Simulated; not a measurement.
# Ba2Fe2S2OF2: the g tensor from first principles

Aim: the g tensor that the resonance of Ba2Fe2S2OF2 should show and the anisotropy of its spins, with the hyperfine coupling at the magnetic ion.

Program: an electronic-structure code. Level of theory: DFT, PBE+U, plane-wave PAW, PAW set soft_2, collinear spin, scalar-relativistic. Results are calculated unless marked as measured.

**1. Starting point**

The structure is tetragonal, space group I4/mmm (No. 139). Conventional cell: a = 4.124 Å, b = 4.124 Å, c = 19.088 Å, α = 90.00°, β = 90.00°, γ = 90.00°. Ba has 4 F at 2.61 Å and 1 O at 3.17 Å and 4 S at 3.28 Å nearest. Fe has 2 O at 2.06 Å and 4 S at 2.65 Å nearest. S has 4 Fe at 2.65 Å and 4 Ba at 3.28 Å nearest. Nearest to F lie 4 Ba at 2.61 Å. O has 4 Fe at 2.06 Å and 2 Ba at 3.17 Å nearest. Farther neighbours and most contacts between anions are not listed.

The structure is an entry of the Crystallography Open Database.

The 2 Fe moments of the cell that is run start parallel. In a paramagnet exchange averages the ions' tensors into one line, which the cell's tensor stands for; it tells nothing where the spins pair up instead.

**2. Spin density and spin-orbit coupling**

One collinear run gives the spin density, also at the nuclei; a second pass then couples the two spin channels by spin-orbit coupling for several directions of the moment, which gives orbital moments and direction energies. U = 4 eV on Fe is meant to offset the tendency of semilocal functionals to spread the spin.

input.yaml reads:

```yaml
crystal:
  lattice:
    - [-2.061885, 2.061885, 9.54425]
    - [2.061885, -2.061885, 9.54425]
    - [2.061885, 2.061885, -9.54425]
  atoms:
    - { symbol: Ba, position: [0.33409, 0.33409, 0.0] }
    - { symbol: Ba, position: [0.66591, 0.66591, 0.0] }
    - { symbol: Fe, position: [0.5, 0.0, 0.5], spin: 4.0 }
    - { symbol: Fe, position: [0.0, 0.5, 0.5], spin: 4.0 }
    - { symbol: S, position: [0.9129, 0.9129, 0.0] }
    - { symbol: S, position: [0.0871, 0.0871, 0.0] }
    - { symbol: F, position: [0.75, 0.25, 0.5] }
    - { symbol: F, position: [0.25, 0.75, 0.5] }
    - { symbol: O, position: [0.5, 0.5, 0.0] }
magnetization:
  spin_polarized: true
kpoints:
  mp_grid: { grid: [6, 6, 6] }
scf:
  lower_state_search: "off"
  occupations: { method: fermi_dirac, width: 0.01 }
hamiltonian:
  xc: pbe
  hubbard: [{ species: Fe, l: d, u_eff: 4 }]
output:
  efg:
    contact_densities: true
    quadrupole_moments_barn: { Ba: 0.236, S: -0.0694, O: -0.02558 }
  forces: true
  eigenstates:
    nscf_kmesh: { grid: [6, 6, 6] }
    top_band: c78
    magnetocrystalline_anisotropy:
      directions:
# [... lines on directions and stored grids left out ...]
```

Started as:

```
$ dft run input.yaml --threads 2 --pin off --max-ram 5120MiB --backend cpu --events-out ev --progress --plain --runs-dir out
```

Numbers of over 12 decimals in the logs are rounded to 6 here.

Log:

```text
basis.fft_grid_basis auto: the FFT boxes are laid along the combinations [[1, -1, 0], [0, 1, 0], [1, 0, 1]] of the cell's own vectors, 5.832, 9.980 and 4.124 Å long. The dense box has 40×72×30 points. Along the cell's own vectors, as sized, it would have 72×72×72, 4.32 times as many. Of the 16 symmetry operations that the crystal satisfies within crystal.symmetry.tolerance (time reversal apart; of a slab, those that  [...]
[...]
Ba: output.efg is read without spin–orbit coupling, which moves field gradients at and beside such atoms by some per cent and up to a factor of two; PAW files take it under magnetization.noncollinear and magnetization.spin_orbit
Engine: dft, aarch64-unknown-linux-gnu
Pseudopotentials: kind: paw
Pseudopotential: Ba, paw, valence charge 10, recommended cutoff 420 eV (normal), Ba.paw
Pseudopotential: Fe, paw, valence charge 16, recommended cutoff 420 eV (normal), Fe.paw
Pseudopotential: S, paw, valence charge 6, recommended cutoff 420 eV (normal), S.paw
Pseudopotential: F, paw, valence charge 7, recommended cutoff 420 eV (normal), F.paw
Pseudopotential: O, paw, valence charge 6, recommended cutoff 420 eV (normal), O.paw
Functional definition: PBE
  parameter kappa = 0.804
  parameter beta = 0.066725
  exchange = pbe_x(kappa = kappa, mu = beta*pi^2/3)
  correlation = pbe_c(beta = beta)
Crystal: 9 atoms, lattice volume = 162.305 Å³
Basis set: ecut = 420 eV, 3179 PW (Γ), FFT grids on a1−a2, a2, a1+a3, exchange–correlation on 80×144×60 points (8 copies of the dense FFT grid, shifted against one another)
Bands: 56, of which v1, the nominal top of the filled ones, is band 42 counted from 1 (41 counted from 0)
Symmetry: 16 space group operations
Space group: I4/mmm (ITA 139), of the structure as read, at distance tolerance 5.5e-5 Å
Magnetic group: BNS 139.531 (UNI 1191), of the structure as read, at distance tolerance 5.5e-5 Å
k-points: 30 of 216
Non-local potential: Ba, projectors of the file, l = 0: 3, l = 1: 2, l = 2: 2, l = 3: 2
Non-local potential: Fe, projectors of the file, l = 0: 3, l = 1: 2, l = 2: 3, l = 3: 1
Non-local potential: S, projectors of the file, l = 0: 2, l = 1: 2, l = 2: 2
Non-local potential: F, projectors of the file, l = 0: 2, l = 1: 2, l = 2: 1
Non-local potential: O, projectors of the file, l = 0: 2, l = 1: 2, l = 2: 1
PAW form: soft (Blöchl's): semilocal exchange-correlation on the pseudo side does not see the compensation charge
PAW one-centre angular grid: Ba, 194 points (default); XC on 64 Gauss nodes
PAW one-centre angular grid: Fe, 590 points (default); XC on 64 Gauss nodes
PAW one-centre angular grid: S, 110 points (default); XC on 64 Gauss nodes
PAW one-centre angular grid: F, 110 points (default); XC on 64 Gauss nodes
PAW one-centre angular grid: O, 110 points (default); XC on 64 Gauss nodes
Initial density: superposition of atomic densities (chi_scale 0.1, normalization cell, long waves kept whole (reshape's long-wave potential 1.90 eV rms))
Starting moments: Σ|m| = 8 μB on 2 of 9 sites
Initial wavefunctions: pseudopotential atomic-orbital guess
Functional: x = pbe(κ = 0.804, μ = 0.219515), c = pbe(β = 0.066725)
SCF iter   1: F=—  HF=-24941.618321 eV  |F-HF|=—  |Δ(HF+E_count)|=         —  Δρ=4.27e-1 (↑2.53e-1 ↓4.27e-1)  dr2=1.85e3  dr2_m=3.53e1  M=0.663 μB ∫|m|=0.808 μB  β_m=0.30  ethr=3.10e-3  ⟨swp⟩=9.2  Hψ=16526  notcnv=0  defer=2
preconditioner: auto → Kerker (q_TF=auto, 2.445 Å⁻¹)  [metal: Δε(μ)=0.021 eV  Ē_g=12.552 eV  σ=0.010 eV  W_gap=0.49  n_scr=42 (ndim 8)  ℏωp=23.3 eV  f_vac=0.000  D(μ)=3.24/eV (n_scr^D=20)]
spin=Collinear: Kerker preconditioning applied to the charge; magnetization (m = ρ↑ − ρ↓) channel mixes plain (no charge-response kernel on spin).
SCF iter   2: F=—  HF=-24872.873185 eV  |F-HF|=—  |Δ(HF+E_count)|=    6.87e1  Δρ=1.34e-1 (↑1.34e-1 ↓1.28e-1)  dr2=7.25e1  dr2_m=1.81e-1  M=8.086 μB ∫|m|=8.300 μB  β_m=0.30  ethr=3.10e-3  ⟨swp⟩=4.9  Hψ=14436  notcnv=0  defer=472
preconditioner: auto → Resta (q_TF=auto, 2.445 Å⁻¹)  ε∞=4.8  [insulator: Δε(μ)=0.027 eV  Ē_g=11.575 eV  σ=0.010 eV  W_gap=0.58  n_scr=42 (ndim 8)  ℏωp=22.6 eV  f_vac=0.000  D(μ)=1.94/eV (n_scr^D=4)  ε∞_Penn≈4.8]
spin=Collinear: Resta preconditioning applied to the charge; magnetization (m = ρ↑ − ρ↓) channel mixes plain (no charge-response kernel on spin).
SCF iter   3: F=—  HF=-24857.449287 eV  |F-HF|=—  |Δ(HF+E_count)|=    1.54e1  Δρ=6.13e-2 (↑5.12e-2 ↓6.13e-2)  dr2=1.36e1  dr2_m=1.95e-1  M=8.000 μB ∫|m|=8.088 μB  β_m=0.30  ethr=3.10e-3  ⟨swp⟩=5.1  Hψ=8535  notcnv=0  defer=330
Mixer restart at iter 3: flushing history
spin-set hold released at iteration 3 (the charge has settled, or the pull on large starting moments outlasts its swing): the magnetisation degrees of freedom join the quasi-Newton model from the next iteration; the mixer history was flushed
SCF iter   4: F=—  HF=-24855.209422 eV  |F-HF|=—  |Δ(HF+E_count)|=    2.24e0  Δρ=2.88e-2 (↑1.73e-2 ↓2.88e-2)  dr2=3.15e0  dr2_m=2.07e-1  M=8.000 μB ∫|m|=8.040 μB  β_m=0.39  ethr=3.10e-3  ⟨swp⟩=3.2  Hψ=7176  notcnv=0  defer=356
SCF iter   5: F=—  HF=-24855.455600 eV  |F-HF|=—  |Δ(HF+E_count)|=   2.46e-1  Δρ=2.34e-2 (↑7.23e-3 ↓2.34e-2)  dr2=1.17e0  dr2_m=1.95e-1  M=8.000 μB ∫|m|=8.051 μB  β_m=0.70  ethr=3.10e-3  ⟨swp⟩=3.1  Hψ=6485  notcnv=0  defer=354
SCF iter   6: F=—  HF=-24856.239943 eV  |F-HF|=—  |Δ(HF+E_count)|=   7.84e-1  Δρ=9.17e-3 (↑5.72e-3 ↓9.17e-3)  dr2=2.57e-1  dr2_m=2.06e-2  M=8.000 μB ∫|m|=8.034 μB  β_m=0.80  ethr=1.40e-3  ⟨swp⟩=4.8  Hψ=6433  notcnv=0  defer=353
SCF iter   7: F=—  HF=-24856.245078 eV  |F-HF|=—  |Δ(HF+E_count)|=   5.14e-3  Δρ=6.07e-3 (↑3.76e-3 ↓6.07e-3)  dr2=7.37e-2  dr2_m=8.22e-3  M=8.000 μB ∫|m|=8.028 μB  β_m=0.67  ethr=3.06e-4  ⟨swp⟩=5.2  Hψ=7901  notcnv=0  defer=333
SCF iter   8: F=—  HF=-24856.261172 eV  |F-HF|=—  |Δ(HF+E_count)|=   1.61e-2  Δρ=1.67e-3 (↑9.31e-4 ↓1.67e-3)  dr2=8.65e-3  dr2_m=8.32e-4  M=8.000 μB ∫|m|=8.027 μB  β_m=0.84  ethr=8.78e-5  ⟨swp⟩=3.8  Hψ=6230  notcnv=0  defer=332
SCF iter   9: F=—  HF=-24856.269034 eV  |F-HF|=—  |Δ(HF+E_count)|=   7.86e-3  Δρ=1.14e-3 (↑1.11e-3 ↓1.14e-3)  dr2=6.34e-3  dr2_m=4.40e-5  M=8.000 μB ∫|m|=8.026 μB  β_m=0.67  ethr=1.03e-5  ⟨swp⟩=4.2  Hψ=6724  notcnv=0  defer=333
SCF iter  10: F=—  HF=-24856.268069 eV  |F-HF|=—  |Δ(HF+E_count)|=   9.65e-4  Δρ=3.22e-4 (↑1.15e-4 ↓3.22e-4)  dr2=1.67e-4  dr2_m=3.45e-5  M=8.000 μB ∫|m|=8.026 μB  β_m=0.84  ethr=7.55e-6  ⟨swp⟩=3.5  Hψ=6192  notcnv=0  defer=335
SCF iter  11: F=—  HF=-24856.268300 eV  |F-HF|=—  |Δ(HF+E_count)|=   2.30e-4  Δρ=1.06e-4 (↑3.36e-5 ↓1.06e-4)  dr2=1.49e-5  dr2_m=3.78e-6  M=8.000 μB ∫|m|=8.026 μB  β_m=0.92  ethr=1.98e-7  ⟨swp⟩=2.1  Hψ=5960  notcnv=0  defer=332
SCF iter  12: F=—  HF=-24856.268494 eV  |F-HF|=—  |Δ(HF+E_count)|=   1.94e-4  Δρ=5.79e-5 (↑2.43e-5 ↓5.79e-5)  dr2=3.13e-6  dr2_m=1.24e-6  M=8.000 μB ∫|m|=8.026 μB  β_m=0.96  ethr=1.78e-8  ⟨swp⟩=2.0  Hψ=5387  notcnv=0  defer=331
SCF iter  13: F=—  HF=-24856.268500 eV  |F-HF|=—  |Δ(HF+E_count)|=   6.17e-6  Δρ=2.44e-5 (↑2.02e-5 ↓2.44e-5)  dr2=1.65e-6  dr2_m=1.42e-7  M=8.000 μB ∫|m|=8.026 μB  β_m=0.97  ethr=3.72e-9  ⟨swp⟩=2.4  Hψ=5575  notcnv=0  defer=331
SCF iter  14: F=—  HF=-24856.268501 eV  |F-HF|=—  |Δ(HF+E_count)|=   8.35e-7  Δρ=1.84e-5 (↑1.60e-5 ↓1.84e-5)  dr2=1.21e-6  dr2_m=3.44e-8  M=8.000 μB ∫|m|=8.026 μB  β_m=0.93  ethr=1.97e-9  ⟨swp⟩=2.2  Hψ=5560  notcnv=0  defer=331
SCF iter  15: F=—  HF=-24856.268501 eV  |F-HF|=—  |Δ(HF+E_count)|=   2.10e-8  Δρ=5.38e-6 (↑4.55e-6 ↓5.38e-6)  dr2=1.01e-7  dr2_m=8.16e-9  M=8.000 μB ∫|m|=8.026 μB  β_m=0.92  ethr=1.44e-9  ⟨swp⟩=2.0  Hψ=5087  notcnv=0  defer=331
SCF iter  16: F=-24856.268501 eV  HF=-24856.268501 eV  |F-HF|=1.30e-8  |Δ(HF+E_count)|=   4.47e-8  Δρ=2.81e-6 (↑1.91e-6 ↓2.81e-6)  dr2=2.53e-8  dr2_m=1.00e-9  M=8.000 μB ∫|m|=8.026 μB  ethr=1.19e-10  ⟨swp⟩=19.5  Hψ=30056  notcnv=0
SCF 1 converged in 16 iterations: F = -24856.268501 eV  dr2 = 2.53e-8
  greatest PAW one-centre occupation: 1.004 electrons in one spin orbital (limit 2), on the Fe atom at site 3 (counted from 0), in its partial waves of l = 1
NSCF: frozen V_eff on 30 k-points
Magnetocrystalline anisotropy: 0 of 30 k-points coupled
Magnetocrystalline anisotropy: 30 of 30 k-points coupled
SCF converged after 16 iterations
Magnetization: 8.0000 μB (46.0000 up, 38.0000 down)
Absolute magnetization: 8.0256 μB (∫|ρ↑−ρ↓|, with the PAW one-centre terms)
Spin contamination: 0.0187 ħ² per cell (⟨S²⟩ above its minimum at these occupations)
Per-site moments (μB) at R_I (Å): [(0.00748343, 1.077871), (0.00748343, 1.077871), (3.343155, 0.850528), (3.343155, 0.850528), (0.121494, 1.092591), (0.121494, 1.092591), (0.00194253, 1.077871), (0.00194253, 1.077871), (0.199386, 0.850528)]
Free energy (F): -24856.268501 eV
Harris-Foulkes:  -24856.268501 eV  (|F-HF|=1.30e-8)
Internal energy: -24856.268501 eV  (E = F + TS)
E sigma→0 (E₀):  -24856.268501 eV
Fermi energy:    9.539621 eV
[...]
--- Forces (eV/Å), atoms counted from 1 ---
  atom   1  Ba    -0.00000000     0.00000000    -0.02124061
  atom   2  Ba     0.00000000    -0.00000000     0.02124061
  atom   3  Fe     0.00000000     0.00000000     0.00000000
  atom   4  Fe     0.00000000    -0.00000000    -0.00000000
  atom   5  S     -0.00000000    -0.00000000    -0.15523260
  atom   6  S      0.00000000     0.00000000     0.15523260
  atom   7  F     -0.00000000     0.00000000    -0.00000000
  atom   8  F      0.00000000     0.00000000     0.00000000
  atom   9  O      0.00000000    -0.00000000     0.00000000
  max |Σ_I F_I| component: 5.55e-17 eV/Å
--- PAW observables at the nuclei: V_zz in 10²¹ V/m², potentials from the cell's mean, atoms counted from 1 ---
[...]
atom   2  Ba V_zz =    -3.048731   η = 0.0000   by run symmetry: allowed   C_q = -17.3974 MHz
            electrostatic potential = -9624.439696 V   contact ρ = 2065458.758002 e/Å³   contact ρ_s (e/Å³): all electrons +0.551678, valence +0.534711
  atom   3  Fe V_zz =   +13.129824   η = 0.0581   by run symmetry: allowed
            electrostatic potential = -3204.589554 V   contact ρ = 100560.242746 e/Å³   contact ρ_s (e/Å³): all electrons -2.917752, valence +5.619115
  atom   4  Fe V_zz =   +13.129824   η = 0.0581   by run symmetry: allowed
            electrostatic potential = -3204.589554 V   contact ρ = 100560.242746 e/Å³   contact ρ_s (e/Å³): all electrons -2.917752, valence +5.619115
  atom   5  S  V_zz =    -2.941117   η = 0.0000   by run symmetry: allowed   C_q = +4.9354 MHz
            electrostatic potential = -1636.821300 V   contact ρ = 19766.134785 e/Å³   contact ρ_s (e/Å³): all electrons +1.447828, valence +1.460157
  atom   6  S  V_zz =    -2.941117   η = 0.0000   by run symmetry: allowed   C_q = +4.9354 MHz
            electrostatic potential = -1636.821300 V   contact ρ = 19766.134785 e/Å³   contact ρ_s (e/Å³): all electrons +1.447828, valence +1.460157
[...]
atom   9  O  V_zz =    -4.670918   η = 0.0000   by run symmetry: allowed   C_q = +2.8891 MHz
            electrostatic potential = -624.919630 V   contact ρ = 2157.168627 e/Å³   contact ρ_s (e/Å³): all electrons +1.852489, valence +2.118764
--- Band table (eV; the first three rows and the last of 60) ---
[...]
Occupation matrices written to <dir>
```

The job ended after 2.5 min (2 threads of Arm Neoverse V2, shared host; peak memory 1.2 GiB; 5 min of CPU time).

The cell carries 8.00 μB, S = 2 on each ion. Fe (atom 4) has 2 O at 2.06 Å round it and 3.34 μB in its sphere.

Energies and orbital moments by direction:

| direction | energy (meV) | orbital moment (μB) | on atom 3 (μB) |
| --- | --- | --- | --- |
| [1 0 0] | 0.0000 | 0.1757 | 0.1027 |
| [0 1 0] | 0.0000 | 0.1757 | 0.0732 |
| [0 0 1] | 1.6995 | 0.1413 | 0.0688 |
| [1 1 0] | 0.0008 | 0.1757 | 0.0879 |
| [1 0 1] | 0.8573 | 0.1584 | 0.0857 |
| [0 1 1] | 0.8573 | 0.1584 | 0.0709 |
| [1 1 1] | 0.5736 | 0.1641 | 0.0815 |

With g(n) = 2.0023 + L(n)/S, L and S summed over the cell's ions (S = 4), fitted to a symmetric tensor and averaged over the point group, the principal values are:

| g | axis x | axis y | axis z |
| --- | --- | --- | --- |
| 2.0376 | 0.00 | 0.00 | 1.00 |
| 2.0463 | 0.00 | 1.00 | 0.00 |
| 2.0463 | 1.00 | 0.00 | 0.00 |

One ion alone (atom 3, its own sphere) gives 2.037, 2.039, 2.054. The cell's tensor averages over ions whose axes differ and adds the ligands' share.

The direction energies per ion, fitted to a tensor and divided by S(S − 1/2), give D = +2.28 cm⁻¹ (+68.5 GHz).

Isotropic hyperfine couplings from the spin density at the nuclei:

| atom | nucleus | atoms with this value | A_iso (MHz) |
| --- | --- | --- | --- |
| 9 | ¹⁷O | 1 | -41.6 |
| 5 | ³³S | 2 | 18.4 |
| 3 | ⁵⁷Fe | 2 | -15.6 |
| 1 | ¹³⁷Ba | 2 | 10.2 |
| 7 | ¹⁹F | 2 | 2.1 |

The ion's own value rests on core polarisation and comes out too small in this program at this level.

**3. Cost against result**

No level is known beforehand to be right for these quantities, so the functional, U and numerical settings are varied. All functionals run on PAW datasets made for PBE. Left out: PBE, where the moment isn't a whole number.

Times are on 2 threads of Arm Neoverse V2, shared host.

| run | mesh | time | moment (μB) | g₁ | g₂ | g₃ | D (MHz) | A_iso ⁵⁷Fe (MHz) | A_iso ¹⁷O (MHz) |
| --- | --- | --- | --- | --- | --- | --- | --- | --- | --- |
| PBE+U Fe 4 eV | 6×6×6 | 2.5 min | 4.00 | 2.0376 | 2.0463 | 2.0463 | 68491 | -15.6 | -41.6 |
| PBE+U Fe 5.5 eV | 6×6×6 | 2.7 min | 4.00 | 2.0372 | 2.0475 | 2.0475 | 68744 | -15.4 | -38.5 |
| PBE+U Fe 4 eV, 50 % more empty bands | 6×6×6 | 2.8 min | 4.00 | 2.0375 | 2.0461 | 2.0461 | 68229 | -15.6 | -41.6 |
| PBEsol+U Fe 4 eV | 6×6×6 | 2.6 min | 4.00 | 2.0520 | 2.0554 | 2.0554 | 58215 | -16.7 | -40.4 |

**4. Outcome**

```json
{
  "spin": "S = 2 on Fe, 2 O at 2.06 Å",
  "g": "⊥ 2.0463, ∥ 2.0376",
  "D": "+2.28 cm⁻¹ (+68.5 GHz)",
  "A_iso on O, atom 9": "-41.6 MHz (¹⁷O)",
  "A_iso on S, atom 5": "18.4 MHz (³³S)",
  "A_iso on Fe, atom 3": "-15.6 MHz (⁵⁷Fe)",
  "A_iso on Ba, atom 1": "10.2 MHz (¹³⁷Ba)"
}
```

In words: As a paramagnet of local spins, Ba2Fe2S2OF2 has S = 2 on each ion and g = ⊥ 2.0463, ∥ 2.0376, with D = +2.28 cm⁻¹ (+68.5 GHz) (PBE+U Fe 4 eV); the run puts the contact coupling on Fe at -16 MHz. The shift is positive: in a shell more than half full the orbital moment adds to the spin. D > 0: the spin prefers the plane across the main axis. The mean g shift is +0.041 at U = 4 eV and +0.042 at U = 5.5 eV. The run with 50 % more empty bands moves g by 0.0002. Over the levels the principal g values move by up to 0.0148. Over the levels whose D holds up it spans +1.94 cm⁻¹ (+58.2 GHz) to +2.29 cm⁻¹ (+68.7 GHz). Orbital moments are counted in the atomic spheres alone. The contact coupling of a d ion comes from core polarisation, which the runs underestimate, at times by more than half, by the functional and perhaps by the program's treatment of the core; the orbital part of the hyperfine coupling isn't included. Contact couplings are scalar-relativistic, without spin-orbit terms, which matters on the heavy nuclei. The parallel pattern is a device, not a claim about the crystal's order. In it the couplings also hold the fields sent by neighbouring ions, which cancel in part in other patterns, so they aren't those of a dilute ion. In a concentrated magnet the direction energies also hold anisotropic exchange.

[Logs are printed without paths, hosts, clocks, repeated set-up lines and the standing remarks that a program may print on its own settings, such as how far it seeks lower states.]

[Hosts, paths, dates, database ids (printed as entryN), source tags and the programs' standing remarks are cut or masked in the printed files.]

[A later check with an all-electron program, on Mn²⁺ in one crystal, gave about the same coupling, so for Mn the shortfall against experiment is probably not the program's treatment of the core; other ions were not checked so.]
